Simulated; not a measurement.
## Charge state +1 of V_Br (site 2) in Li6MgBr8 (Fm-3m)

Wanted: the geometry of V_Br (site 2) at charge +1 in Li6MgBr8 (Fm-3m), and the states that it brings. We take a cell of 60 host atoms with 1 Br taken out.

Main program and level: unnamed code; plane-wave PAW DFT, PBEsol; relaxation and single points of a defect supercell at fixed charge in a uniform background.

### Step 1. Starting point

The cell holds 59 atoms: 24 Li, 4 Mg and 31 Br. Cell: a = 10.847 Å, b = 10.847 Å, c = 10.847 Å, α = 90.0°, β = 90.0°, γ = 90.0°. It derives from Li6MgBr8 (space group Fm-3m). Nearest the centre at fractional (0.250, 0.250, 0.750): Li21 at 2.71 Å, Li2 at 2.71 Å, Li13 at 2.71 Å, Li7 at 2.71 Å, Li17 at 2.71 Å, Li9 at 2.71 Å, Br54 at 3.84 Å, Br53 at 3.84 Å. The cell carries charge +1.

Screening for the image-charge correction: ε∞ = 3.52, ε0 = 11.03, from a response run on this crystal (DFPT, PBEsol) at that run's own cell.

The cell's shortest repeat is 10.8 Å.

### Step 2. Relaxing the atoms, PBEsol

Each atom starts 0.05 Å or so off its site in a random direction: a symmetric start keeps its symmetry, and would miss off-centre moves and Jahn–Teller distortions. Forces are taken at one point at (¼, ¼, ¼). The cell holds 1 electron fewer than the neutral one, with a uniform background that keeps it neutral on the whole.

File qp1.relax/input.yaml:

```yaml
crystal:
  lattice:
    - [10.84714592, 0.0, 0.0]
    - [0.0, 10.84714592, 0.0]
    - [0.0, 0.0, 10.84714592]
  atoms:
    - { symbol: Li, position: [0.25, 0.0, 0.25] }
    - { symbol: Li, position: [0.25, 0.5, 0.75] }
    - { symbol: Li, position: [0.75, 0.0, 0.75] }
    - { symbol: Li, position: [0.75, 0.5, 0.25] }
    - { symbol: Li, position: [0.0, 0.25, 0.25] }
    - { symbol: Li, position: [0.0, 0.75, 0.75] }
    - { symbol: Li, position: [0.5, 0.25, 0.75] }
    - { symbol: Li, position: [0.5, 0.75, 0.25] }
    - { symbol: Li, position: [0.0, 0.25, 0.75] }
    - { symbol: Li, position: [0.0, 0.75, 0.25] }
    - { symbol: Li, position: [0.5, 0.25, 0.25] }
    - { symbol: Li, position: [0.5, 0.75, 0.75] }
    - { symbol: Li, position: [0.25, 0.0, 0.75] }
    - { symbol: Li, position: [0.25, 0.5, 0.25] }
    - { symbol: Li, position: [0.75, 0.0, 0.25] }
    - { symbol: Li, position: [0.75, 0.5, 0.75] }
    - { symbol: Li, position: [0.25, 0.25, 0.0] }
    - { symbol: Li, position: [0.25, 0.75, 0.5] }
    - { symbol: Li, position: [0.75, 0.25, 0.5] }
    - { symbol: Li, position: [0.75, 0.75, 0.0] }
    - { symbol: Li, position: [0.25, 0.25, 0.5] }
    - { symbol: Li, position: [0.25, 0.75, 0.0] }
    - { symbol: Li, position: [0.75, 0.25, 0.0] }
    - { symbol: Li, position: [0.75, 0.75, 0.5] }
    - { symbol: Mg, position: [0.0, 0.0, 0.0] }
    - { symbol: Mg, position: [0.0, 0.5, 0.5] }
    - { symbol: Mg, position: [0.5, 0.0, 0.5] }
    - { symbol: Mg, position: [0.5, 0.5, 0.0] }
    - { symbol: Br, position: [0.25, 0.25, 0.25] }
    - { symbol: Br, position: [0.25, 0.75, 0.75] }
    - { symbol: Br, position: [0.75, 0.25, 0.75] }
    - { symbol: Br, position: [0.75, 0.75, 0.25] }
    - { symbol: Br, position: [0.25, 0.25, 0.75] }
    - { symbol: Br, position: [0.25, 0.75, 0.25] }
    - { symbol: Br, position: [0.75, 0.25, 0.25] }
    - { symbol: Br, position: [0.75, 0.75, 0.75] }
    - { symbol: Br, position: [0.0, 0.24494824, 0.0] }
    - { symbol: Br, position: [0.0, 0.74494824, 0.5] }
    - { symbol: Br, position: [0.5, 0.24494824, 0.5] }
    - { symbol: Br, position: [0.5, 0.74494824, 0.0] }
    - { symbol: Br, position: [0.25505176, 0.0, 0.5] }
    - { symbol: Br, position: [0.25505176, 0.5, 0.0] }
    - { symbol: Br, position: [0.75505176, 0.0, 0.0] }
    - { symbol: Br, position: [0.75505176, 0.5, 0.5] }
    - { symbol: Br, position: [0.24494824, 0.0, 0.0] }
    - { symbol: Br, position: [0.24494824, 0.5, 0.5] }
    - { symbol: Br, position: [0.74494824, 0.0, 0.5] }
    - { symbol: Br, position: [0.74494824, 0.5, 0.0] }
    - { symbol: Br, position: [0.0, 0.0, 0.75505176] }
    - { symbol: Br, position: [0.0, 0.5, 0.25505176] }
    - { symbol: Br, position: [0.5, 0.0, 0.25505176] }
    - { symbol: Br, position: [0.5, 0.5, 0.75505176] }
    - { symbol: Br, position: [0.0, 0.0, 0.24494824] }
    - { symbol: Br, position: [0.0, 0.5, 0.74494824] }
    - { symbol: Br, position: [0.5, 0.0, 0.74494824] }
    - { symbol: Br, position: [0.5, 0.5, 0.24494824] }
    - { symbol: Br, position: [0.0, 0.25505176, 0.5] }
    - { symbol: Br, position: [0.0, 0.75505176, 0.0] }
    - { symbol: Br, position: [0.5, 0.25505176, 0.0] }
    - { symbol: Br, position: [0.5, 0.75505176, 0.5] }
  supercell: [1, 1, 1]
  defects: [{ vacancy: 32 }]
total_charge: 1
basis:
  ecutwfc: 420
  xc_grid: 2
hamiltonian:
  xc: pbesol
kpoints:
  mp_grid: { grid: [1, 1, 1], shift: [0.25, 0.25, 0.25] }
scf:
  occupations: { method: fixed }
  max_iter: 80
output:
  forces: true
  charged_corrections: { epsilon: 3.52, static_epsilon: 11.03 }
relax:
  f_tol: 0.02
  max_steps: 80
  random_displacement: { amplitude: 0.05, seed: 6653 }
checkpoint:
  write: "../qp1.relax.run"
  compress: false
  write_wavefunctions: true
  write_every: 100000
```

The run is started by

```console
$ dft run input.yaml --threads 4 --pin off --max-ram 7536MiB --backend cpu --events-out ev --progress --plain --runs-dir out
```

Numbers of over 12 decimals in the logs are rounded to 6 here.

Output:

```text
[... repeated set-up lines and file paths are left out, and long positions are rounded to six places ...]
Engine: dft, aarch64-unknown-linux-gnu
Pseudopotentials: kind: paw
Pseudopotential: Li, paw, valence charge 3, recommended cutoff 420 eV (normal), Li.paw
Pseudopotential: Mg, paw, valence charge 10, recommended cutoff 420 eV (normal), Mg.paw
Pseudopotential: Br, paw, valence charge 7, recommended cutoff 420 eV (normal), Br.paw
Functional definition: PBEsol
  exchange = pbesol_x
  correlation = pbesol_c
Crystal: 59 atoms, lattice volume = 1276.281 Å³
Basis set: ecut = 420 eV, 24885 PW (Γ), exchange–correlation on 150×150×150 points (8 copies of the dense FFT grid, shifted against one another)
Bands: 223, of which v1, the nominal top of the filled ones, is band 164 counted from 1 (163 counted from 0)
Symmetry: 1 space group operations
k-points: 1
Non-local potential: Li, projectors of the file, l = 0: 3, l = 1: 2, l = 2: 1
Non-local potential: Mg, projectors of the file, l = 0: 3, l = 1: 2, l = 2: 1
Non-local potential: Br, projectors of the file, l = 0: 2, l = 1: 2, l = 2: 2
PAW form: soft (Blöchl's): semilocal exchange-correlation on the pseudo side does not see the compensation charge
PAW frozen core: Mg, regenerated for the run's functional, and the local potential with it (the file was generated under x = pbe(κ = 0.804, μ = 0.219515), c = pbe(β = 0.066725))
PAW frozen core: Br, regenerated for the run's functional, and the local potential with it (the file was generated under x = pbe(κ = 0.804, μ = 0.219515), c = pbe(β = 0.066725))
PAW one-centre angular grid: Li, 110 points (default); XC on 64 Gauss nodes
PAW one-centre angular grid: Mg, 110 points (default); XC on 64 Gauss nodes
PAW one-centre angular grid: Br, 110 points (default); XC on 64 Gauss nodes
Initial density: superposition of atomic densities (neutral atoms scaled as one to the charged cell's electrons: chi_scale 0, normalization atom), corrected by the library's trained network
Initial wavefunctions: pseudopotential atomic-orbital guess
Functional: x = pbesol(κ = 0.804, μ = 0.123457), c = pbesol(β = 0.046)
SCF iter   1: F=—  HF=-97445.105118 eV  |F-HF|=—  |Δ(HF+E_count)|=         —  Δρ=2.61e-3  dr2=3.24e-1  ethr=1.77e-3  ⟨swp⟩=6.0  Hψ=766  notcnv=0  defer=56
preconditioner: auto → Resta (q_TF=auto, 2.175 Å⁻¹)  ε∞=2.9  [insulator: Δε(μ)=3.388 eV  Ē_g=11.947 eV  n_scr=250 (ndim 8)  ℏωp=16.4 eV  f_vac=0.010  ε∞_Penn≈2.9]
SCF iter   2: F=—  HF=-97445.023825 eV  |F-HF|=—  |Δ(HF+E_count)|=   8.13e-2  Δρ=1.35e-3  dr2=7.35e-2  ethr=9.89e-5  ⟨swp⟩=3.0  Hψ=340  notcnv=0  defer=57
SCF iter   3: F=—  HF=-97445.011619 eV  |F-HF|=—  |Δ(HF+E_count)|=   1.22e-2  Δρ=4.46e-4  dr2=8.33e-3  ethr=2.24e-5  ⟨swp⟩=4.0  Hψ=267  notcnv=0  defer=57
SCF iter   4: F=—  HF=-97445.014202 eV  |F-HF|=—  |Δ(HF+E_count)|=   2.58e-3  Δρ=1.45e-4  dr2=6.29e-4  ethr=2.54e-6  ⟨swp⟩=3.0  Hψ=362  notcnv=0  defer=57
SCF iter   5: F=—  HF=-97445.015287 eV  |F-HF|=—  |Δ(HF+E_count)|=   1.08e-3  Δρ=4.23e-5  dr2=4.87e-5  ethr=1.92e-7  ⟨swp⟩=3.0  Hψ=337  notcnv=0  defer=57
SCF iter   6: F=—  HF=-97445.015422 eV  |F-HF|=—  |Δ(HF+E_count)|=   1.36e-4  Δρ=1.09e-5  dr2=3.39e-6  ethr=3.05e-9  ⟨swp⟩=5.0  Hψ=709  notcnv=0
SCF iter   7: F=-97445.015430 eV  HF=-97445.015430 eV  |F-HF|=2.39e-7  |Δ(HF+E_count)|=   7.88e-6  Δρ=3.32e-6  dr2=1.52e-7  ethr=1.03e-9  ⟨swp⟩=2.0  Hψ=563  notcnv=0
SCF 1 converged in 7 iterations: F = -97445.015430 eV  dr2 = 1.52e-7
  greatest PAW one-centre occupation: 1.000 electrons in one spin orbital (limit 2), on the Mg atom at site 26 (counted from 0), in its partial waves of l = 0
relax step   1: F+E_penalty+E_count = -97445.01543043 eV  Δ(F+E_penalty+E_count) = +0.000e0 eV  max|allowed force component| = 6.841e-1 eV/Å  Δτ_max = 0.0000 Å  (7 SCF iters, dr2 threshold 1.00e-5 eV, accepted)
[... the SCF cycles and remarks between the steps are left out from here to the last step ...]
relax step   2: F+E_penalty+E_count = -97445.80984582 eV  Δ(F+E_penalty+E_count) = -7.944e-1 eV  max|allowed force component| = 1.765e-1 eV/Å  Δτ_max = 0.1950 Å  (6 SCF iters, dr2 threshold 2.93e-5 eV, accepted)
relax step   3: F+E_penalty+E_count = -97445.88902054 eV  Δ(F+E_penalty+E_count) = -7.917e-2 eV  max|allowed force component| = 3.033e-2 eV/Å  Δτ_max = 0.0745 Å  (6 SCF iters, dr2 threshold 1.95e-6 eV, accepted)
SCF iter   1: F=—  HF=-97445.892117 eV  |F-HF|=—  |Δ(HF+E_count)|=         —  Δρ=4.76e-4  dr2=2.03e-3  ethr=7.14e-6  ⟨swp⟩=6.0  Hψ=428  notcnv=0  defer=57
SCF iter   2: F=—  HF=-97445.891863 eV  |F-HF|=—  |Δ(HF+E_count)|=   2.54e-4  Δρ=2.40e-4  dr2=4.83e-4  ethr=6.19e-7  ⟨swp⟩=3.0  Hψ=336  notcnv=0  defer=57
SCF iter   3: F=—  HF=-97445.891842 eV  |F-HF|=—  |Δ(HF+E_count)|=   2.16e-5  Δρ=2.20e-5  dr2=7.32e-6  ethr=1.47e-7  ⟨swp⟩=2.0  Hψ=305  notcnv=0  defer=57
SCF iter   4: F=—  HF=-97445.890455 eV  |F-HF|=—  |Δ(HF+E_count)|=   1.39e-3  Δρ=7.90e-6  dr2=1.01e-6  ethr=2.23e-9  ⟨swp⟩=2.0  Hψ=332  notcnv=0  defer=55
SCF iter   5: F=—  HF=-97445.890457 eV  |F-HF|=—  |Δ(HF+E_count)|=   2.46e-6  Δρ=1.84e-6  dr2=1.07e-7  ethr=3.09e-10  ⟨swp⟩=2.0  Hψ=261  notcnv=0  defer=55
SCF iter   6: F=-97445.890458 eV  HF=-97445.890458 eV  |F-HF|=8.01e-8  |Δ(HF+E_count)|=   3.74e-7  Δρ=7.28e-7  dr2=1.95e-8  ethr=3.05e-11  ⟨swp⟩=4.0  Hψ=638  notcnv=0
SCF 4 converged in 6 iterations: F = -97445.890458 eV  dr2 = 1.95e-8
relax step   4: F+E_penalty+E_count = -97445.89045772 eV  Δ(F+E_penalty+E_count) = -1.437e-3 eV  max|allowed force component| = 3.204e-3 eV/Å  Δτ_max = 0.0106 Å  (6 SCF iters, accepted)
NSCF: frozen V_eff on 1 k-points
the band table was solved once a step of the walk had ended and its energy, with any forces and stress, was formed, with the checks that follow a solve (1263 applications of the Hamiltonian). They found nothing against the state; [...]
SCF converged after 6 iterations
Free energy (F): -97445.890458 eV
Harris-Foulkes:  -97445.890458 eV  (|F-HF|=8.01e-8)
Internal energy: -97445.890458 eV  (E = F + TS)
E sigma→0 (E₀):  -97445.890458 eV
Fermi energy:    2.140568 eV
--- Per-component energies (eV) ---
  E_band       = -4017.892961
  E_kinetic    = 4974.754043
  E_local      = -17380.377927  (includes V_loc(G=0)·N_el)
  E_nonlocal   = 1777.181634
  E_hartree    = 5540.823206
  E_xc         = -8492.241181
  E_vxc        = -3718.172259  (∫ρ·V_xc dr)
  E_paw        = -69884.562736  (= ΣΔE_a)
  E_vpaw       = -752.927977  (= ΣTr[D̂ρ^β])
  E_aug_tail   = 0.000371  (compensation charges beyond the density's cutoff)
  E_ewald      = -13984.563697
  E_core_change = 3.095829  (= ΣΔE_core)
  E_smearing   = -0.000000  (= −TS)
  E_closure    = -0.000000  (closes the sum)
  E_deformation_potential = 10.546683  (in the stress; not in F)
  Σ components = -97445.890458   (vs F -97445.890458, Δ=0.00e0)
--- Forces (eV/Å), atoms counted from 1 ---
  atom   1  Li    -0.00061801    -0.00070426    -0.00029907
  atom   2  Li     0.00120666     0.00320405     0.00095453
  [... 4 atoms left out ...]
  atom   7  Li     0.00280808     0.00060181     0.00035372
  [... 1 atom left out ...]
  atom   9  Li    -0.00254595    -0.00115308    -0.00060453
  [... 3 atoms left out ...]
  atom  13  Li     0.00054100    -0.00255278    -0.00014701
  [... 3 atoms left out ...]
  atom  17  Li     0.00146064     0.00136522     0.00267042
  [... 3 atoms left out ...]
  atom  21  Li    -0.00013539    -0.00038078    -0.00220482
  [... 22 atoms left out ...]
  atom  44  Br    -0.00165810    -0.00093460     0.00032219
  [... 6 atoms left out ...]
  atom  51  Br     0.00110080     0.00050260     0.00106140
  [... 1 atom left out ...]
  atom  53  Br    -0.00241550     0.00110189    -0.00107598
  atom  54  Br    -0.00022513    -0.00075509    -0.00152751
  [... 5 atoms left out ...]
  max |Σ_I F_I| component: 3.82e-5 eV/Å
--- Charged-cell corrections in eV (Makov–Payne, q = +1.000 e, ε = 11.030) ---
  F (periodic)     = -97445.890458  (uncorrected; the corrections below are reported, never added to it)
  E_corr1          = +0.170740  (monopole, q²α_M/2εL)
  F Makov-Payne    = -97445.719718  (F + E_corr1; no measured alignment; for a localised charge, not one spread in a band: unchecked)
  no potential alignment in this run, which stands beside a crystal: run the host's input off dft write-host-input, and read the two finished runs by dft place-levels (neither reads a slab, a wire or a sheet, whose cell leaves a vacuum)
--- Band table (eV) ---
  k-point 0: bands = ["-71.4538", "-71.4538", "-71.4537", "-71.4513", [... 215 left out ...] "10.8492", "10.8496", "10.9450", "10.9454"]
--- Relaxed structure (4 steps of the walk, 4 accepted, 0 SCFs on fresh bases) ---
  F+E_penalty+E_count = -97445.89045772 eV   max|allowed force component| = 3.204e-3 eV/Å
  atoms:
    - { symbol: Li, position: [0.249628, -0.002076, 0.249926] }
    - { symbol: Li, position: [0.249555, 0.521487, 0.750009] }
    [... 4 atoms left out ...]
    - { symbol: Li, position: [0.520714, 0.250376, 0.750088] }
    [... 1 atom left out ...]
    - { symbol: Li, position: [-0.021686, 0.250395, 0.749942] }
    [... 3 atoms left out ...]
    - { symbol: Li, position: [0.249378, -0.020895, 0.749866] }
    [... 3 atoms left out ...]
    - { symbol: Li, position: [0.249545, 0.250355, 0.021172] }
    [... 3 atoms left out ...]
    - { symbol: Li, position: [0.249498, 0.250251, 0.478757] }
    [... 22 atoms left out ...]
    - { symbol: Br, position: [0.246418, 0.005788, -0.005321] }
    [... 6 atoms left out ...]
    - { symbol: Br, position: [0.494040, 0.494838, 0.753205] }
    [... 1 atom left out ...]
    - { symbol: Br, position: [0.005017, 0.495077, 0.746820] }
    - { symbol: Br, position: [0.494285, 0.005732, 0.746843] }
    [... 5 atoms left out ...]
```

Wall time 40 s (4 threads of Arm Neoverse V2, shared host); peak memory 1.8 GiB; 2.6 min of CPU time.

Step by step:

| step | energy less that of the first step (eV) | largest force component (eV/Å) |
| --- | --- | --- |
| 1 | 0.0000 | 0.6841 |
| 2 | -0.7944 | 0.1765 |
| 3 | -0.8736 | 0.0303 |
| 4 | -0.8750 | 0.0032 |

The atoms that moved most (Å, from the sites as typed, ahead of the random displacement, the mean shift of all atoms taken out):

| atom | dx | dy | dz | length |
| --- | --- | --- | --- | --- |
| Li9 | -0.231 | 0.000 | 0.000 | 0.231 |
| Li13 | -0.002 | -0.230 | -0.001 | 0.231 |
| Li21 | -0.001 | -0.001 | -0.230 | 0.230 |
| Li17 | 0.000 | 0.000 | 0.230 | 0.230 |
| Li7 | 0.229 | 0.000 | 0.001 | 0.229 |
| Li2 | 0.000 | 0.229 | 0.000 | 0.229 |
| Br51 | -0.060 | -0.060 | -0.020 | 0.087 |
| Br41 | -0.020 | -0.060 | -0.060 | 0.087 |

The largest force component ends at 0.0032 eV/Å, within the tolerance of 0.02 eV/Å. The energy fell by 0.88 eV, counted from the randomly displaced start.

Neighbours of the ideal centre at the end:

| atom | distance (Å) |
| --- | --- |
| Li7 | 2.936 |
| Li13 | 2.938 |
| Li17 | 2.941 |
| Li21 | 2.942 |
| Li2 | 2.945 |
| Li9 | 2.947 |
| Br54 | 3.747 |
| Br58 | 3.748 |
| Br38 | 3.749 |
| Br51 | 3.750 |
| Br44 | 3.750 |
| Br40 | 3.752 |
| Br41 | 3.753 |
| Br48 | 3.754 |
| Br45 | 3.755 |
| Br36 | 3.756 |

(Part 1 of 2 ends here.)

[Logs are printed without paths, hosts, clocks, repeated set-up lines and the standing remarks that a program may print on its own settings, such as how far it seeks lower states.]

[Hosts, paths, dates, database ids (printed as entryN), source tags and the programs' standing remarks are cut or masked in the printed files.]

[A defect's name tells the site on which it was built; relaxed atoms can leave that site.]

[For some hosts the program warned that the k-mesh of the response run may be too coarse for force constants and the static dielectric constant; such warnings are not shown here.]
